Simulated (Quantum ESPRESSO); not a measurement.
# Fe2As: parallel and opposed starts, part 3 of 3

Does Fe2As prefer parallel or opposed moments, or none?

Quantum ESPRESSO 7.5; PBE; plane waves with GBRV 1.5 PBE potentials, no spin-orbit coupling.

So far, absolute magnetization (μB): step 2 (run 1, typed as ferro ++++) 7.35; step 3 (run 2 (antiferro +−+−)) 7.40.

The database entry behind the starting cell is an old determination (1935), so it need not match the best structure at ambient conditions.

### 6. Run 5 (antiferro q=(0,1/2,0) +−+−+−+−)

This order needs a doubled cell of 12 atoms.

File pw.in:

```
&CONTROL
  calculation = 'scf'
  prefix = 'pwscf'
  outdir = './tmp'
  pseudo_dir = './pseudo'
  disk_io = 'nowf'
/
&SYSTEM
  ibrav = 0
  celldm(1) = 8
  nat = 12
  ntyp = 3
  ecutwfc = 40
  ecutrho = 280
  nbnd = 92
  occupations = 'smearing'
  smearing = 'fd'
  degauss = 0.00367493
  nspin = 2
  starting_magnetization(1) = 0.175
  starting_magnetization(2) = -0.175
  starting_magnetization(3) = 0
/
&ELECTRONS
  conv_thr = 2.4d-08
  electron_maxstep = 150
  mixing_beta = 0.3
/
ATOMIC_SPECIES
Fe1    55.8450 fe_pbe_v1.5.uspp.F.UPF
Fe2    55.8450 fe_pbe_v1.5.uspp.F.UPF
As     74.9216 as_pbe_v1.uspp.F.UPF
CELL_PARAMETERS alat
   0.8567545817522    0.0000000000000    0.0000000000000
   0.0000000000000    1.7135091635044    0.0000000000000
   0.0000000000000    0.0000000000000    1.4109167677987
ATOMIC_POSITIONS crystal
Fe1     0.0000000000    0.0000000000    0.0000000000
Fe2     0.0000000000    0.5000000000    0.0000000000
Fe1     0.5000000000    0.2500000000    0.0000000000
Fe2     0.5000000000    0.7500000000    0.0000000000
Fe1     0.0000000000    0.2500000000    0.3300000000
Fe2     0.0000000000    0.7500000000    0.3300000000
Fe1     0.5000000000    0.0000000000    0.6700000000
Fe2     0.5000000000    0.5000000000    0.6700000000
As      0.0000000000    0.2500000000    0.7350000000
As      0.0000000000    0.7500000000    0.7350000000
As      0.5000000000    0.0000000000    0.2650000000
As      0.5000000000    0.5000000000    0.2650000000
K_POINTS automatic
8 4 8 0 0 0
```

The run is started by

```sh
OMP_NUM_THREADS=1 mpirun -n 4 pw.x -nk 4 -in pw.in > pw.out
```

Output:

```text
     [... lines left out ...]
Program PWSCF v.7.5 starts
     [... lines left out ...]
     number of atoms/cell      =           12
     [... lines left out ...]
     number of electrons       =       148.00
     number of Kohn-Sham states=           92
     kinetic-energy cutoff     =      40.0000  Ry
     charge density cutoff     =     280.0000  Ry
     scf convergence threshold =      2.4E-08
     [... lines left out ...]
      4 Sym. Ops., with inversion, found ( 2 have fractional translation)
     [... lines left out ...]
     number of k points=    90  Fermi-Dirac smearing, width (Ry)=  0.0037
     [... lines left out ...]
     iteration # 25     ecut=    40.00 Ry     beta= 0.30
     [... lines left out ...]
     Magnetic moment per site  (integrated on atomic sphere of radius R)
     atom   1 (R=0.235)  charge= 14.3790  magn=  1.5265
     atom   2 (R=0.235)  charge= 14.3790  magn= -1.5265
     atom   3 (R=0.235)  charge= 14.3790  magn=  1.5265
     atom   4 (R=0.235)  charge= 14.3790  magn= -1.5265
     atom   5 (R=0.235)  charge= 14.2065  magn=  2.3663
     atom   6 (R=0.235)  charge= 14.2065  magn= -2.3663
     atom   7 (R=0.235)  charge= 14.2065  magn=  2.3663
     atom   8 (R=0.235)  charge= 14.2065  magn= -2.3663
     atom   9 (R=0.235)  charge=  2.6631  magn= -0.0242
     atom  10 (R=0.235)  charge=  2.6631  magn=  0.0242
     atom  11 (R=0.235)  charge=  2.6631  magn= -0.0242
     atom  12 (R=0.235)  charge=  2.6631  magn=  0.0242
     [... lines left out ...]
     the Fermi energy is    15.4343 ev
!    total energy              =   -2163.85924683 Ry
     estimated scf accuracy    <          5.7E-09 Ry
     smearing contrib. (-TS)   =      -0.00870865 Ry
     [... lines left out ...]
     total magnetization       =    -0.00 Bohr mag/cell
     absolute magnetization    =    16.68 Bohr mag/cell
     convergence has been achieved in  25 iterations
```

Elapsed: 17 min, on 4 MPI ranks of Arm Neoverse V1, shared host; peak memory 1.9 GiB; 68 min of CPU time.

This step gave:

```yaml
smearing_term_ts: 0.1185 eV
magnetization: 0 μB
absolute_magnetization: 16.68 μB
final_state: antiferromagnetic
largest_moment: 2.366 μB
```

### 7. Run 6 (antiferro q=(0,1/2,0) +−+−+−−+)

The cell is doubled to 12 atoms to hold this order.

pw.in, as its differences from that of step 6:

```diff
@@ -43,4 +43,4 @@
 Fe2     0.0000000000    0.7500000000    0.3300000000
-Fe1     0.5000000000    0.0000000000    0.6700000000
-Fe2     0.5000000000    0.5000000000    0.6700000000
+Fe2     0.5000000000    0.0000000000    0.6700000000
+Fe1     0.5000000000    0.5000000000    0.6700000000
 As      0.0000000000    0.2500000000    0.7350000000
```

Output:

```text
     [... lines left out ...]
Program PWSCF v.7.5 starts
     [... lines left out ...]
     number of atoms/cell      =           12
     [... lines left out ...]
     number of electrons       =       148.00
     number of Kohn-Sham states=           92
     kinetic-energy cutoff     =      40.0000  Ry
     charge density cutoff     =     280.0000  Ry
     scf convergence threshold =      2.4E-08
     [... lines left out ...]
      2 Sym. Ops. (no inversion) found
     [... lines left out ...]
     number of k points=    90  Fermi-Dirac smearing, width (Ry)=  0.0037
     [... lines left out ...]
     iteration # 71     ecut=    40.00 Ry     beta= 0.30
     [... lines left out ...]
     Magnetic moment per site  (integrated on atomic sphere of radius R)
     atom   1 (R=0.235)  charge= 14.3842  magn=  1.3143
     atom   2 (R=0.235)  charge= 14.3841  magn= -1.3141
     atom   3 (R=0.235)  charge= 14.3734  magn=  1.6445
     atom   4 (R=0.235)  charge= 14.3732  magn= -1.6446
     atom   5 (R=0.235)  charge= 14.2046  magn=  2.4336
     atom   6 (R=0.235)  charge= 14.2045  magn= -2.4336
     atom   7 (R=0.235)  charge= 14.2042  magn= -2.3584
     atom   8 (R=0.235)  charge= 14.2041  magn=  2.3583
     atom   9 (R=0.235)  charge=  2.6623  magn= -0.0256
     atom  10 (R=0.235)  charge=  2.6623  magn=  0.0256
     atom  11 (R=0.235)  charge=  2.6648  magn= -0.0056
     atom  12 (R=0.235)  charge=  2.6647  magn=  0.0056
     [... lines left out ...]
     the Fermi energy is    15.4579 ev
!    total energy              =   -2163.86488743 Ry
     estimated scf accuracy    <       0.00000002 Ry
     smearing contrib. (-TS)   =      -0.00748818 Ry
     [... lines left out ...]
     total magnetization       =     0.00 Bohr mag/cell
     absolute magnetization    =    16.60 Bohr mag/cell
     convergence has been achieved in  71 iterations
```

The job ended after 45 min (4 MPI ranks; peak memory 1.9 GiB).

This step gave:

```yaml
smearing_term_ts: 0.1019 eV
magnetization: 0 μB
absolute_magnetization: 16.60 μB
final_state: antiferromagnetic
largest_moment: 2.434 μB
```

### 8. Run 7, typed as no spin polarisation

File pw.in:

```
&CONTROL
  calculation = 'scf'
  prefix = 'pwscf'
  outdir = './tmp'
  pseudo_dir = './pseudo'
  disk_io = 'nowf'
/
&SYSTEM
  ibrav = 0
  celldm(1) = 8
  nat = 6
  ntyp = 2
  ecutwfc = 40
  ecutrho = 280
  nbnd = 48
  occupations = 'smearing'
  smearing = 'fd'
  degauss = 0.00367493
/
&ELECTRONS
  conv_thr = 1.2d-08
  electron_maxstep = 150
  mixing_beta = 0.3
/
ATOMIC_SPECIES
Fe     55.8450 fe_pbe_v1.5.uspp.F.UPF
As     74.9216 as_pbe_v1.uspp.F.UPF
CELL_PARAMETERS alat
   0.8567545817522    0.0000000000000    0.0000000000000
   0.0000000000000    0.8567545817522    0.0000000000000
   0.0000000000000    0.0000000000000    1.4109167677987
ATOMIC_POSITIONS crystal
Fe      0.0000000000    0.0000000000    0.0000000000
Fe      0.5000000000    0.5000000000    0.0000000000
Fe      0.0000000000    0.5000000000    0.3300000000
Fe      0.5000000000    0.0000000000    0.6700000000
As      0.0000000000    0.5000000000    0.7350000000
As      0.5000000000    0.0000000000    0.2650000000
K_POINTS automatic
8 8 8 0 0 0
```

Output:

```text
     [... lines left out ...]
Program PWSCF v.7.5 starts
     [... lines left out ...]
     number of atoms/cell      =            6
     [... lines left out ...]
     number of electrons       =        74.00
     number of Kohn-Sham states=           48
     kinetic-energy cutoff     =      40.0000  Ry
     charge density cutoff     =     280.0000  Ry
     scf convergence threshold =      1.2E-08
     [... lines left out ...]
     16 Sym. Ops., with inversion, found ( 8 have fractional translation)
     [... lines left out ...]
     number of k points=    75  Fermi-Dirac smearing, width (Ry)=  0.0037
     [... lines left out ...]
     iteration # 16     ecut=    40.00 Ry     beta= 0.30
     [... lines left out ...]
     the Fermi energy is    15.1507 ev
!    total energy              =   -1081.86837377 Ry
     estimated scf accuracy    <          2.4E-10 Ry
     smearing contrib. (-TS)   =      -0.00941317 Ry
     [... lines left out ...]
     convergence has been achieved in  16 iterations
```

Wall time 57 s (4 MPI ranks); peak memory 0.51 GiB; 3.8 min of CPU time.

Numbers from this step:

| Quantity | Value |
| --- | --- |
| smearing term TS | 0.1281 eV |
| final state | non-magnetic (no spin polarisation) |

### 9. The states side by side

An order is kept where moments of 0.15 μB or more survive with the typed signs; meshes match where a doubled cell samples the same k points as the first cell.

Orders:

```csv
start,final state,typed order kept,energy over the lowest (meV a seeded atom),largest site moment (μB),net moment (μB a cell of the first run),mesh matched,CPU time (s)
ferro ++++,ferromagnetic,yes,16.81,2.38,6.652,yes,608.7
antiferro +-+-,antiferromagnetic,yes,125.5,2.384,0.001044,yes,1611
"antiferro q=(0,1/2,1/2) +-+-+--+",antiferromagnetic,yes,45.28,2.427,0,yes,4027
"antiferro q=(0,0,1/2) +--++--+",antiferromagnetic,no,0,2.318,0,yes,4504
"antiferro q=(0,1/2,0) +-+-+-+-",antiferromagnetic,yes,70.51,2.366,0,yes,4083
"antiferro q=(0,1/2,0) +-+-+--+",antiferromagnetic,yes,60.91,2.434,0,yes,10789
no spin polarisation,non-magnetic,-,278.8,0,0,yes,227.6
```

### 10. Outcome

```json
{
  "lowest state found": "antiferromagnetic (from antiferro q=(0,0,1/2) +--++--+)",
  "largest site moment": "2.32 μB",
  "next state with moments": "ferromagnetic, 16.8 meV a seeded atom higher",
  "state without moments": "279 meV a seeded atom higher"
}
```

What this shows: 1 start left the typed signs, so such an energy belongs to the state reached, not the one typed. This is the lowest of 7 collinear or spinless starts, no proof of the ground state.

[Logs and program files are shortened in this print: banners, set-up blocks, solver, clock and traceback lines can be left out without a mark of their own.]

[Logs are printed without paths, hosts, clocks, repeated set-up lines and the standing remarks that a program may print on its own settings, such as how far it seeks lower states.]

[Hosts, paths, dates, database ids (printed as entryN), source tags and the programs' standing remarks are cut or masked in the printed files.]

[Where a cell is said to come from a database of computed structures, the database is the Materials Project.]
